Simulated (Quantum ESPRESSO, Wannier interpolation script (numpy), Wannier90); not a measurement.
# GaFe3: cost and accuracy of the Hall conductivities, part 2 of 3

Cheaper and tighter settings are run for GaFe3. Which results move, and what do they cost?

Quantum ESPRESSO and Wannier90; PBE, plane waves, spinors with spin–orbit coupling; Wannier interpolation.

So far. Step 6 (Interpolation on dense meshes): On the meshes from coarse to fine the spin Hall component z:xy at 300 K reads -423, -422 and -422 (hbar/e) S/cm. The last step changes it by under 1 %, so at the Fermi energy the sum has settled for this model.

### Step 7. SCF on spinors, Quantum ESPRESSO

Level of this step: PBE plane-wave DFT on spinors with spin-orbit coupling, PseudoDojo norm-conserving fully relativistic potentials (Quantum ESPRESSO).

The chain is run anew with the cutoff, the self-consistent mesh and the top of the frozen window raised together, so their effects aren't told apart.

Starting order: parallel moments, majority spin along (0.00, 0.00, 1.00).

scf.in reads:

```
&control
  calculation = 'scf', prefix = 'w', outdir = './tmp', pseudo_dir = './pseudo'
/
&system
  ibrav = 0, nat = 4, ntyp = 2
  ecutwfc = 77
  occupations = 'smearing', smearing = 'fd', degauss = 0.003675
  nbnd = 99
  noncolin = .true., lspinorb = .true.
  starting_magnetization(2) = 0.262, angle1(2) = 0.0000, angle2(2) = 0.0000
/
&electrons
  conv_thr = 1e-09, mixing_beta = 0.4, mixing_mode = 'plain', electron_maxstep = 100
/
CELL_PARAMETERS angstrom
 0.00000000 2.89159400 2.89159400
 2.89159400 0.00000000 2.89159400
 2.89159400 2.89159400 0.00000000
ATOMIC_SPECIES
 Ga 1.0 Ga.upf
 Fe 1.0 Fe.upf
ATOMIC_POSITIONS crystal
 Ga 0.00000000 0.00000000 0.00000000
 Fe 0.50000000 0.50000000 0.50000000
 Fe 0.75000000 0.75000000 0.75000000
 Fe 0.25000000 0.25000000 0.25000000
K_POINTS automatic
 6 6 6 0 0 0
```

The run is started by

```sh
$ OMP_NUM_THREADS=1 mpirun -n 8 pw.x -nk 8 -in scf.in > scf.out
```

Output:

```text
[excerpt: banner, timings and solver notes left out]
[banner, memory and clock lines left out]
     bravais-lattice index     =            0
     lattice parameter (alat)  =       7.7277  a.u.
     unit-cell volume          =     326.3161 (a.u.)^3
     number of atoms/cell      =            4
     number of atomic types    =            2
     number of electrons       =        61.00
[...]
xc contribution           =    -148.72762977 Ry
     ewald contribution        =    -621.82303938 Ry
     total magnetization       =     0.00     0.00     6.60 Bohr mag/cell
     absolute magnetization    =     7.26 Bohr mag/cell
     convergence has been achieved in  14 iterations
     XML data file, charge density, pseudopotentials, collected wavefunctions
                                        0.00s GPU  (     211 calls)
                                        0.00s GPU  (     211 calls)
[key lines of the parts left out:]
!    total energy              =    -904.87396295 Ry
the Fermi energy is    17.6816 ev
```

Wall time 99 s (8 MPI ranks of Arm Neoverse V2, shared host).

Numbers from this step:

- Fermi energy: 17.68 eV
- magnetization: 0, 0, 6.6 μB
- absolute magnetization: 7.26 μB

The run ends ferromagnetic, in the typed pattern.

Against the run before, the free energy moves by -323 meV an atom.

### Step 8. Wannier90

Wannier90 is run for this member, with no localisation steps.

w.win reads:

```
num_wann = 62
num_bands = 126
exclude_bands = 1-34
dis_win_max = 61.48
dis_froz_max = 20.68
dis_num_iter = 40
dis_conv_tol = 1e-7
dis_mix_ratio = 0.8
num_iter = 0
conv_tol = 1e-6
conv_window = 4
num_print_cycles = 50
guiding_centres = true
spinors = true
spn_formatted = true
write_u_matrices = true
begin projections
f=0.000000,0.000000,0.000000:s;p
f=0.500000,0.500000,0.500000:s;p;d
f=0.750000,0.750000,0.750000:s;p;d
f=0.250000,0.250000,0.250000:s;p;d
end projections
begin unit_cell_cart
ang
 0.00000000 2.89159400 2.89159400
 2.89159400 0.00000000 2.89159400
 2.89159400 2.89159400 0.00000000
end unit_cell_cart
begin atoms_frac
Ga 0.00000000 0.00000000 0.00000000
Fe 0.50000000 0.50000000 0.50000000
Fe 0.75000000 0.75000000 0.75000000
Fe 0.25000000 0.25000000 0.25000000
end atoms_frac
mp_grid = 4 4 4
begin kpoints
 0.0000000000 0.0000000000 0.0000000000
 0.0000000000 0.0000000000 0.2500000000
 0.0000000000 0.0000000000 0.5000000000
 ... (the rest of the uniform mesh)
end kpoints
```

The run is started by

```sh
$ OMP_NUM_THREADS=1 mpirun -n 8 wannier90.x w > wannier90.out
```

Output:

```text
[excerpt: banners, tables of k-points and intermediate centres left out]
                                    SYSTEM
                                    ------
                              Lattice Vectors (Ang)
                    a_1     0.000000   2.891594   2.891594
                    a_2     2.891594   0.000000   2.891594
                    a_3     2.891594   2.891594   0.000000
                   Unit Cell Volume:      48.35506  (Ang^3)
                        Reciprocal-Space Vectors (Ang^-1)
                    b_1    -1.086457   1.086457   1.086457
[...]
 All done: wannier90 exiting
```

Wannier90's subspace iteration was stopped at its cap, which is common practice; the check of the interpolation is the first test of the model.

This step gave:

- gauge-invariant spread: 38.61 Å²
- diagonal spread: 7.06e-4 Å²
- off-diagonal spread: 30.76 Å²
- total spread: 69.36 Å²

Interpolated by postw90 (geninterp) along a path through the zone, the model misses the run's bands near the Fermi energy by 11 meV r.m.s. (149 meV at most).

### Step 9. Sums over the zone

The same sums are made on Wannier90's model.

berry.in reads:

```
seed = w
model = wannier90
reduce_mesh = true
fermi_energy = 17.68163
temperature = 300
threads = 8
electrons = 27
moments = -0.000 0.000 -0.079  0.000 0.000 2.481  0.000 -0.000 2.199  0.000 -0.000 2.199
meshes = 24 24 24  52 52 52  76 76 76
outer_window = 7.12 61.48
frozen_window = 7.12 20.68
l_leaves_out = 4 7 10  # p shells of the metals
broadening = 0.05
plane = -0.0 -0.5 -0.5  0 1 0  0 0 1
plane_points = 61
node_window = 0.2
node_mesh = 10
```

The run is started by

```sh
$ python berry.py berry.in
```

Output:

```text
Wannier interpolation of Berry-phase quantities

 bands 126, functions 62, k-points 64 (4 4 4), neighbours 8
 states in the outer window: 110 to 125; frozen: 32 to 38
 subspace: Omega_I = 38.6065 A^2 [...]; least singular value of the projections 2.69e-01; [...]; share on the trial orbitals 0.9801
 total spread 69.3644 A^2
   n      centre (A)                     spread (A^2)
   1    0.0000    0.0000    0.0000     1.3147
   2    0.0000    0.0000    0.0000     1.2968
   3    0.0000    0.0000    0.0000     1.3451
   4    0.0000    0.0000    0.0000     1.3268
   5    0.0000    0.0000    0.0000     1.3451
   6    0.0000    0.0000    0.0000     1.3268
[...]
sums are averaged over 16 operations of the point group (8 with time reversal)
 Fermi level of the model for 27 electrons at 300 K: 17.6467 eV (-35 meV from the typed one)
 model ready after 15 s

 anomalous Hall conductivity at the Fermi level (S/cm)
   mesh            T = 0: yz          zx          xy    |  T: yz          zx          xy       seconds   points summed
   24   24   24          0.0         0.0     -1324.0  |         0.0         0.0     -1122.7      19.5     13824
   52   52   52          0.0         0.0     -1382.7  |         0.0         0.0     -1156.9      18.3     12544
   76   76   76          0.0         0.0     -1331.1  |         0.0         0.0      -445.9      48.9     35200
 mesh 24 24 24: spin Hall z:xy x:yz y:zx    -424.5     -29.0      21.1; orbital    1751.0    1725.2    1693.4; Nernst   0.000   0.000   0.907
 mesh 52 52 52: spin Hall z:xy x:yz y:zx    -423.2     -37.1      26.3; orbital    1749.2    1724.0    1692.9; Nernst   0.000   0.000   1.202
 mesh 76 76 76: spin Hall z:xy x:yz y:zx    -423.2     -20.5      22.5; orbital    1749.4    1725.1    1693.9; Nernst   0.000   0.000   7.734
 largest part removed by the averaging on the shifted mesh 24 24 24 (noise of model and mesh): ahc 20, shc 23, ohc 23

 at the Fermi level, T = 300 K: states below 27.000, density of states 4.564 /eV a cell
 anomalous Nernst conductivity yz zx xy (A/(m K)):     0.000     0.000     7.734
 plasma energies xx yy zz (eV):    4.894    4.894    4.878
 spin moment of the model (muB):    0.000    0.000    6.648
 orbital moment about the atoms (muB):   0.0000   0.0000   0.2550
 spin Hall conductivity ((hbar/e) S/cm); rows current, columns field
   x         0.0        0.0        0.0
             0.0        0.0      -20.5
             0.0      -22.5        0.0
   y         0.0        0.0       20.5
             0.0        0.0        0.0
            22.5        0.0        0.0
   z         0.0     -423.2        0.0
           423.2        0.0        0.0
             0.0        0.0        0.0
 orbital (atom-centred) Hall conductivity ((hbar/e) S/cm); rows current, columns field
   x         0.0        0.0        0.0
             0.0        0.0     1725.1
             0.0    -1693.9        0.0
   y         0.0        0.0    -1725.1
             0.0        0.0        0.0
          1693.9        0.0        0.0
   z         0.0     1749.4        0.0
         -1749.4        0.0        0.0
             0.0        0.0        0.0
[...]
curvature map on 61 x 61 points: largest |Omega| x y z (A^2)     2049.4     1233.9     1234.7

 touching points of neighbouring bands within 0.2 eV: 40 found (25 s; the search isn't exhaustive)
    k (fractional)              lower band  E-EF (eV)  Chern number
   0.3185   0.0113   0.3298       26       0.099 line or unresolved
   0.0113   0.3184   0.3298       26       0.099 line or unresolved
   0.3133   0.2995  -0.3872       27      -0.118 line or unresolved
   0.4091   0.4090   0.0000       27       0.000 line or unresolved
   0.0020   0.4131   0.4151       29      -0.007 line or unresolved
   0.4131   0.0020   0.4151       29      -0.007 line or unresolved
   0.1211   0.4049  -0.4740       26      -0.161 line or unresolved
   0.4049   0.1211  -0.4740       26      -0.161 line or unresolved
   0.3408   0.1183  -0.2225       27      -0.044 line or unresolved
   0.1183   0.3408  -0.2225       27      -0.044 line or unresolved
   0.0489   0.4827  -0.4684       29      -0.056 line or unresolved
   0.4827   0.0489  -0.4684       29      -0.056 line or unresolved
  -0.3757   0.1422  -0.4023       28      -0.161 line or unresolved
   0.1422  -0.3757  -0.4023       28      -0.161 line or unresolved
   0.4369  -0.1585   0.0000       27      -0.039 line or unresolved
  -0.1585   0.4369   0.0000       27      -0.039 line or unresolved
  -0.0689   0.4047   0.3628       29      -0.030 line or unresolved
   0.4047  -0.0689   0.3628       29      -0.030 line or unresolved
   0.4317   0.4317   0.0344       29      -0.008 line or unresolved
   0.4008  -0.0671   0.3337       26      -0.079 line or unresolved
  -0.0671   0.4008   0.3337       26      -0.079 line or unresolved
  -0.2371  -0.4407   0.0000       27      -0.015 line or unresolved
  -0.4407  -0.2371   0.0000       27      -0.015 line or unresolved
  -0.3888   0.1014  -0.2874       29       0.194 line or unresolved
   0.1014  -0.3888  -0.2874       29       0.194 line or unresolved
   0.4136   0.0766   0.4902       29      -0.017 line or unresolved
   0.0766   0.4136   0.4902       29      -0.017 line or unresolved
  -0.2881  -0.2881   0.4115       26      -0.135 line or unresolved
   0.4132   0.0117   0.4249       29      -0.008 line or unresolved
   0.0117   0.4132   0.4249       29      -0.008 line or unresolved
   0.3460   0.4427  -0.0967       29      -0.092 line or unresolved
   0.4427   0.3460  -0.0967       29      -0.092 line or unresolved
   0.2371   0.2371  -0.2035       27      -0.015 line or unresolved
   0.3205   0.2929  -0.3866       27      -0.121 line or unresolved
  -0.1052   0.4303   0.3250       27      -0.165 line or unresolved
   0.4303  -0.1052   0.3250       27      -0.165 line or unresolved
  -0.3915   0.0219  -0.4135       29      -0.012 line or unresolved
   0.0219  -0.3915  -0.4135       29      -0.012 line or unresolved
   0.1585  -0.4369   0.0000       27      -0.039 line or unresolved
  -0.4369   0.1585   0.0000       27      -0.039 line or unresolved

 done after 147 s
```

Elapsed: 2.5 min, on 8 threads; peak memory 0.97 GiB; 13 min of CPU time.

Counting electrons on the dense mesh moves the Fermi energy by -35 meV from the typed one; the mesh and smearing of the self-consistent run and the miss of the model all enter. All sums of the script use the moved value.

The model follows the run's bands within 1.5 eV of the Fermi energy to 11 meV r.m.s. and 149 meV at worst, inside the 50 and 400 meV that were set as limits.

On the meshes from coarse to fine the Hall conductivity along the spin axis at 300 K reads -1123, -1157 and -446 S/cm. The last step changes it by about 159 %, so the sum is not converged.

On the meshes from coarse to fine the spin Hall component z:xy at 300 K reads -424, -423 and -423 (hbar/e) S/cm. The last step changes it by under 1 %, so at the Fermi energy the sum has settled for this model.

### Step 10. Self-consistent run, Quantum ESPRESSO

The chain is run anew with the cutoff, the self-consistent mesh, the Wannier mesh and the top of the frozen window raised together, so their effects aren't told apart.

Starting order: parallel moments, majority spin along (0.00, 0.00, 1.00).

Edit scf.in of step 7 so:

```diff
@@ -5,3 +5,3 @@
   ibrav = 0, nat = 4, ntyp = 2
-  ecutwfc = 77
+  ecutwfc = 90
   occupations = 'smearing', smearing = 'fd', degauss = 0.003675
@@ -27,2 +27,2 @@
 K_POINTS automatic
- 6 6 6 0 0 0
+ 8 8 8 0 0 0
```

The run is started by

```sh
$ OMP_NUM_THREADS=1 mpirun -n 8 pw.x -nk 8 -in scf.in > scf.out
```

Output:

```text
[excerpt: banner, timings and solver notes left out]
[banner, memory and clock lines left out]
     bravais-lattice index     =            0
     lattice parameter (alat)  =       7.7277  a.u.
     unit-cell volume          =     326.3161 (a.u.)^3
     number of atoms/cell      =            4
     number of atomic types    =            2
     number of electrons       =        61.00
[...]
xc contribution           =    -148.73356051 Ry
     ewald contribution        =    -621.82303938 Ry
     total magnetization       =    -0.00    -0.00     6.62 Bohr mag/cell
     absolute magnetization    =     7.26 Bohr mag/cell
     convergence has been achieved in  14 iterations
     XML data file, charge density, pseudopotentials, collected wavefunctions
                                        0.00s GPU  (     422 calls)
                                        0.00s GPU  (     422 calls)
[key lines of the parts left out:]
!    total energy              =    -904.88336552 Ry
the Fermi energy is    17.6706 ev
```

Run time: 3.6 min. Hardware: 8 MPI ranks.

This step gave:

```
Fermi energy           : 17.67 eV
magnetization          : 0, 0, 6.62 μB
absolute magnetization : 7.26 μB
```

The run ends ferromagnetic, in the typed pattern.

Against the run before, the free energy moves by -32 meV an atom.

### Step 11. Wannier90

Wannier90 is run for this member, with no localisation steps.

Edit w.win of step 8 so:

```diff
@@ -3,4 +3,4 @@
 exclude_bands = 1-34
-dis_win_max = 61.48
-dis_froz_max = 20.68
+dis_win_max = 61.45
+dis_froz_max = 21.67
 dis_num_iter = 40
@@ -34,7 +34,7 @@
 end atoms_frac
-mp_grid = 4 4 4
+mp_grid = 5 5 5
 begin kpoints
  0.0000000000 0.0000000000 0.0000000000
- 0.0000000000 0.0000000000 0.2500000000
- 0.0000000000 0.0000000000 0.5000000000
+ 0.0000000000 0.0000000000 0.2000000000
+ 0.0000000000 0.0000000000 0.4000000000
  ... (the rest of the uniform mesh)
```

The run is started by

```sh
$ OMP_NUM_THREADS=1 mpirun -n 8 wannier90.x w > wannier90.out
```

Output:

```text
[excerpt: banners, tables of k-points and intermediate centres left out]
                                    SYSTEM
                                    ------
                              Lattice Vectors (Ang)
                    a_1     0.000000   2.891594   2.891594
                    a_2     2.891594   0.000000   2.891594
                    a_3     2.891594   2.891594   0.000000
                   Unit Cell Volume:      48.35506  (Ang^3)
                        Reciprocal-Space Vectors (Ang^-1)
                    b_1    -1.086457   1.086457   1.086457
[...]
 All done: wannier90 exiting
```

Wannier90's subspace iteration was stopped at its cap, which is common practice; the check of the interpolation is the first test of the model.

Read from the output:

- gauge-invariant spread: 39.76 Å²
- diagonal spread: 4.61e-4 Å²
- off-diagonal spread: 31.85 Å²
- total spread: 71.61 Å²

Interpolated by postw90 (geninterp) along a path through the zone, the model misses the run's bands near the Fermi energy by 3.5 meV r.m.s. (40 meV at most).

[end of part 2 of 3]

[Logs and program files are shortened in this print: banners, set-up blocks, solver, clock and traceback lines can be left out without a mark of their own.]

[Logs are printed without paths, hosts, clocks, repeated set-up lines and the standing remarks that a program may print on its own settings, such as how far it seeks lower states.]

[Hosts, paths, dates, database ids (printed as entryN), source tags and the programs' standing remarks are cut or masked in the printed files.]

[Where a cell is said to come from a database of computed structures, the database is the Materials Project.]

[Lattice constants of own cells that a recipe calls measured were typed without a cited source.]

[This study's Quantum ESPRESSO runs used version 7.5.]
